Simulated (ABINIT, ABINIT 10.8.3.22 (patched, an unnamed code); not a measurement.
# AlN (P6_3/mmc): one start, several treatments of the self-energy

Aim: compare treatments of exchange, screening and correlation for the gap of AlN (P6_3/mmc).

Method: LDA and many-body steps on it, plane waves, in ABINIT 10.8.3.22 (patched build).

Report form: the programs' logs are mostly left out.

**1. The structure**

Symmetry: P6_3/mmc, No. 194, hexagonal system. Conventional cell: a = 3.312 Å, b = 3.312 Å, c = 4.188 Å, α = 90.00°, β = 90.00°, γ = 120.00°. Al has 5 N at 1.91 to 2.09 Å nearest. Nearest to N lie 5 Al at 1.91 to 2.09 Å. Farther neighbours and most contacts between anions are not listed.

The cell and positions are those that the Materials Project relaxed with its own functionals (PBE, PBE+U or r2SCAN), kept fixed. This is not the form that AlN usually takes at ambient conditions.

**2. Empty states on the mesh, 3×3×2 mesh, 78 bands**

This step: ABINIT 10.8.3.22 (patched build); DFT, LDA, plane waves, norm-conserving pseudopotentials.

The sums over transitions need many empty states on a uniform mesh; this step solves for them.

Input file run.abi:

```
acell 3*1.0 Angstrom
rprim 
  3.312115741816 -0.000000000004 0.000000000000
  -1.656057870905 2.868376372688 0.000000000000
  0.000000000000 0.000000000000 4.187563000000
ntypat 2
znucl 13 7
natom 4
typat 1 1 2 2
xred 
  0.333333333333 0.666666666667 0.750000000000
  0.666666666667 0.333333333333 0.250000000000
  0.333333333333 0.666666666667 0.250000000000
  0.666666666667 0.333333333333 0.750000000000
pp_dirpath "pseudos"
pseudos "Al.upf, N.upf"
ecut 36
ngkpt 3 3 2
nshiftk 1
shiftk 0 0 0
kptopt 1
chksymbreak 0
iscf -2
irdden 1
istwfk *1
nband 78
nbdbuf 6
tolwfr 1e-09
nstep 60
prtvol 0
indata_prefix "in"
outdata_prefix "out"
tmpdata_prefix "tmp"
```

The run is started by

```bash
$ abinit run.abi > log
```

Elapsed: 25 s, on 1 MPI rank of Arm Neoverse V2, shared host; peak memory 0.08 GiB.

This step gave:

```yaml
gap: 3.298 eV
k_of_the_valence_top: 0, 0, 0
k_of_the_conduction_bottom: 0, 0, 0
least_direct_gap: 3.298 eV
k_points_computed: 6
lowest_point_of_the_top_converged_band_above_the_valence_top: 62.0673 eV
```

On this mesh the gap is 3.298 eV.

The density comes from a self-consistent run that is not shown.

**3. Screening, 3×3×2 mesh, 34 bands, screening to 114.3 eV**

The RPA dielectric matrix is built and inverted for each q.

This step: RPA screening on LDA, plane waves, norm-conserving pseudopotentials.

Changes to run.abi since step 2:

```diff
@@ -22,10 +22,11 @@
 chksymbreak 0
-iscf -2
-irdden 1
 istwfk *1
-nband 78
-nbdbuf 6
-tolwfr 1e-09
-nstep 60
-prtvol 0
+occopt 1
+irdwfk 1
+optdriver 3
+nband 34
+ecuteps 4.2
+inclvkb 2
+awtr 1
+symchi 1
 indata_prefix "in"
```

The run is started by

```bash
$ abinit run.abi > log
```

Elapsed: 4.6 s, on 1 MPI rank; peak memory 0.12 GiB.

Numbers from this step:

```yaml
eps_infinity_with_local_fields_on_this_mesh_along_the_program_s_q_direction: 4.895
the_same_without_local_fields: 5.340
plasma_frequency: 23.55 eV
plane_waves_in_the_screening_matrix: 109
```

Local fields lower ε∞ by 8 %. On a Γ-centred mesh this coarse the value itself is usually too large, while a short band sum pulls it down.

**4. G0W0, Godby-Needs plasmon pole**

The self-energy is evaluated for the states that the input lists, and the levels follow from it, in one-shot runs by the linearised quasiparticle equation.

This step: G0W0 on LDA, plane waves, norm-conserving pseudopotentials.

Changes to run.abi since step 3:

```diff
@@ -25,8 +25,15 @@
 irdwfk 1
-optdriver 3
+optdriver 4
 nband 34
+gwcalctyp 0
+ecutsigx 36
+symsigma 1
+nkptgw 1
+kptgw 
+  0.0000000000 0.0000000000 0.0000000000
+bdgw 
+  6 10
 ecuteps 4.2
-inclvkb 2
-awtr 1
-symchi 1
+irdscr 1
+ppmodel 1
 indata_prefix "in"
```

The run is started by

```bash
$ abinit run.abi > log
```

Elapsed: 2.3 s, on 1 MPI rank; peak memory 0.13 GiB.

This step gave:

* G0W0 gap on the points computed: 4.402 eV
* starting gap on the mesh: 3.298 eV
* k of the valence top: 0, 0, 0
* k of the conduction bottom: 0, 0, 0
* Z at the valence top: 0.799
* Z at the conduction bottom: 0.821
* least direct G0W0 gap on the computed points: 4.402 eV

The gap on the mesh goes from 3.30 eV to 4.40 eV, a correction of +1.10 eV.

**5. G0W0, Hybertsen-Louie plasmon pole**

Changes to run.abi since step 4:

```diff
@@ -37,3 +37,3 @@
 irdscr 1
-ppmodel 1
+ppmodel 2
 indata_prefix "in"
```

The run is started by

```bash
$ abinit run.abi > log
```

Wall time 2.2 s (1 MPI rank); peak memory 0.13 GiB.

Numbers from this step:

| Item | Value |
| --- | --- |
| G0W0 gap on the points computed | 4.297 eV |
| starting gap on the mesh | 3.298 eV |
| k of the valence top | 0, 0, 0 |
| k of the conduction bottom | 0, 0, 0 |
| Z at the valence top | 0.842 |
| Z at the conduction bottom | 0.854 |
| least direct G0W0 gap on the computed points | 4.297 eV |

Against G0W0 in ABINIT (3×3×2 mesh, 34 bands, screening to 114.3 eV, Godby-Needs plasmon pole), the gap moves by −0.105 eV.

**6. G0W0, Engel-Farid plasmon pole**

Changes to run.abi since step 5:

```diff
@@ -37,3 +37,3 @@
 irdscr 1
-ppmodel 2
+ppmodel 4
 indata_prefix "in"
```

The run is started by

```bash
$ abinit run.abi > log
```

Elapsed: 2 s, on 1 MPI rank; peak memory 0.13 GiB.

This step gave:

```yaml
g0w0_gap_on_the_points_computed: 4.356 eV
starting_gap_on_the_mesh: 3.298 eV
k_of_the_valence_top: 0, 0, 0
k_of_the_conduction_bottom: 0, 0, 0
least_direct_g0w0_gap_on_the_computed_points: 4.356 eV
```

Against G0W0 in ABINIT (3×3×2 mesh, 34 bands, screening to 114.3 eV, Godby-Needs plasmon pole), the gap moves by −0.046 eV.

**7. One-shot COHSEX**

This step: one-shot COHSEX on LDA, plane waves, norm-conserving pseudopotentials.

Changes to run.abi since step 6:

```diff
@@ -27,3 +27,3 @@
 nband 34
-gwcalctyp 0
+gwcalctyp 7
 ecutsigx 36
@@ -37,3 +37,2 @@
 irdscr 1
-ppmodel 4
 indata_prefix "in"
```

The run is started by

```bash
$ abinit run.abi > log
```

It took 1.8 s on 1 MPI rank; peak memory 0.13 GiB.

This step gave:

| Property | Result |
| --- | --- |
| quasiparticle gap on the points computed | 5.620 eV |
| starting gap on the mesh | 3.298 eV |
| k of the valence top | 0, 0, 0 |
| k of the conduction bottom | 0, 0, 0 |
| least direct quasiparticle gap on the computed points | 5.620 eV |

Against G0W0 in ABINIT (3×3×2 mesh, 34 bands, screening to 114.3 eV, Godby-Needs plasmon pole), the gap moves by +1.218 eV.

**8. One-shot Hartree-Fock**

This step: one-shot Hartree-Fock on LDA, plane waves, norm-conserving pseudopotentials.

Changes to run.abi since step 7:

```diff
@@ -26,4 +26,4 @@
 optdriver 4
-nband 34
-gwcalctyp 7
+nband 12
+gwcalctyp 5
 ecutsigx 36
@@ -35,4 +35,4 @@
   6 10
-ecuteps 4.2
-irdscr 1
+ixc_sigma 40
+fftgw 31
 indata_prefix "in"
```

The run is started by

```bash
$ abinit run.abi > log
```

Run time: 1.7 s. Hardware: 1 MPI rank; peak memory 0.12 GiB.

Numbers from this step:

```
quasiparticle gap on the points computed              : 11.77 eV
starting gap on the mesh                              : 3.298 eV
k of the valence top                                  : 0, 0, 0
k of the conduction bottom                            : 0, 0, 0
least direct quasiparticle gap on the computed points : 11.77 eV
```

Against G0W0 in ABINIT (3×3×2 mesh, 34 bands, screening to 114.3 eV, Godby-Needs plasmon pole), the gap moves by +7.367 eV.

**9. Screening, 3×3×2 mesh, 34 bands, screening to 114.3 eV**

This step: RPA screening on LDA, plane waves, norm-conserving pseudopotentials.

Changes to run.abi since step 8:

```diff
@@ -25,14 +25,14 @@
 irdwfk 1
-optdriver 4
-nband 12
-gwcalctyp 5
-ecutsigx 36
-symsigma 1
-nkptgw 1
-kptgw 
-  0.0000000000 0.0000000000 0.0000000000
-bdgw 
-  6 10
-ixc_sigma 40
-fftgw 31
+optdriver 3
+nband 34
+ecuteps 4.2
+inclvkb 2
+awtr 1
+symchi 1
+gwcalctyp 2
+nfreqre 16
+freqremax 40 eV
+nfreqim 8
+spmeth 1
+nomegasf 120
 indata_prefix "in"
```

The run is started by

```bash
$ abinit run.abi > log
```

The job ended after 5.4 s (1 MPI rank; peak memory 0.14 GiB).

Numbers from this step:

```
ε∞ with local fields, on this mesh, along the program's q direction : 4.899
the same without local fields                                       : 5.345
plasma frequency                                                    : 23.55 eV
plane waves in the screening matrix                                 : 109
```

**10. G0W0, contour deformation**

This step: G0W0 on LDA, plane waves, norm-conserving pseudopotentials.

Changes to run.abi since step 9:

```diff
@@ -25,14 +25,14 @@
 irdwfk 1
-optdriver 3
+optdriver 4
 nband 34
+gwcalctyp 2
+ecutsigx 36
+symsigma 1
+nkptgw 1
+kptgw 
+  0.0000000000 0.0000000000 0.0000000000
+bdgw 
+  6 10
 ecuteps 4.2
-inclvkb 2
-awtr 1
-symchi 1
-gwcalctyp 2
-nfreqre 16
-freqremax 40 eV
-nfreqim 8
-spmeth 1
-nomegasf 120
+irdscr 1
 indata_prefix "in"
```

The run is started by

```bash
$ abinit run.abi > log
```

Elapsed: 2.2 s, on 1 MPI rank; peak memory 0.15 GiB.

This step gave:

```yaml
g0w0_gap_on_the_points_computed: 4.413 eV
starting_gap_on_the_mesh: 3.298 eV
k_of_the_valence_top: 0, 0, 0
k_of_the_conduction_bottom: 0, 0, 0
least_direct_g0w0_gap_on_the_computed_points: 4.413 eV
```

Against G0W0 in ABINIT (3×3×2 mesh, 34 bands, screening to 114.3 eV, Godby-Needs plasmon pole), the gap moves by +0.011 eV.

**11. Side by side**

Times are wall times on 1 MPI rank of Arm Neoverse V2, shared host, good to a factor of about two. A run's time includes the screening step that it read.

```
                               run   mesh  bands  screening cutoff (eV)  DFT gap (eV)  gap on the mesh (eV)  direct (eV)  ε∞ used   time
    G0W0, Godby-Needs plasmon pole  3×3×2     34                  114.3         3.298                 4.402        4.402     4.89  6.8 s
G0W0, Hybertsen-Louie plasmon pole  3×3×2     34                  114.3         3.298                 4.297        4.297     4.89  6.8 s
    G0W0, Engel-Farid plasmon pole  3×3×2     34                  114.3         3.298                 4.356        4.356     4.89  6.6 s
                   one-shot COHSEX  3×3×2     34                  114.3         3.298                 5.620        5.620     4.89  6.3 s
             one-shot Hartree-Fock  3×3×2      -                      -         3.298                11.769       11.769        -  1.7 s
         G0W0, contour deformation  3×3×2     34                  114.3         3.298                 4.413        4.413     4.90  7.6 s
```

**12. Outcome**

```yaml
g0w0_godby_needs_plasmon_pole: 4.402 eV
g0w0_hybertsen_louie_plasmon_pole: 4.297 eV
g0w0_engel_farid_plasmon_pole: 4.356 eV
one_shot_cohsex: 5.620 eV
one_shot_hartree_fock: 11.769 eV
g0w0_contour_deformation: 4.413 eV
known_limits: not at the basis limit; coarse k mesh
```

G0W0, Hybertsen-Louie plasmon pole: −0.105 eV against G0W0, Godby-Needs plasmon pole. G0W0, Engel-Farid plasmon pole: −0.046 eV against G0W0, Godby-Needs plasmon pole. One-shot COHSEX: +1.218 eV against G0W0, Godby-Needs plasmon pole. One-shot Hartree-Fock: +7.367 eV against G0W0, Godby-Needs plasmon pole. G0W0, contour deformation: +0.011 eV against G0W0, Godby-Needs plasmon pole. Bare exchange alone opens the gap to 11.77 eV; against G0W0, correlation takes back 7.37 eV. Static COHSEX lies above G0W0: it lacks the factor Z and overstates the Coulomb hole of the filled states. Bands and cutoff are finite, so the gap is not at the basis limit. The miss can reach some tenths of an eV and take either sign; the mesh is an error of its own. In the G0W0 runs levels were corrected at 1 k point alone, so a gap called «on the mesh» is the least over those, and an edge elsewhere would be missed. The 3×3×2 mesh is coarse for this cell, which bears on the long-range parts of exchange and screening.

[Paths, hosts, dates, memory and timing lines, banners, echoed tables and standing remarks are left out of the program output.]

[Logs are printed without paths, hosts, clocks, repeated set-up lines and the standing remarks that a program may print on its own settings, such as how far it seeks lower states.]

[Runs of the session that timed out or met a known fault of the program may be left out.]

[Hosts, paths, dates, database ids (printed as entryN), source tags and the programs' standing remarks are cut or masked in the printed files.]

[G0W0 gaps are taken among the corrected bands and points alone; a level outside them can change the order at an edge.]

[Where the unnamed code stands beside ABINIT at settings called matched, ABINIT's density can come from a denser mesh and the files from another edition; pairs whose starting gaps differed by over 0.03 eV were left out, so agreement reads better than it is.]
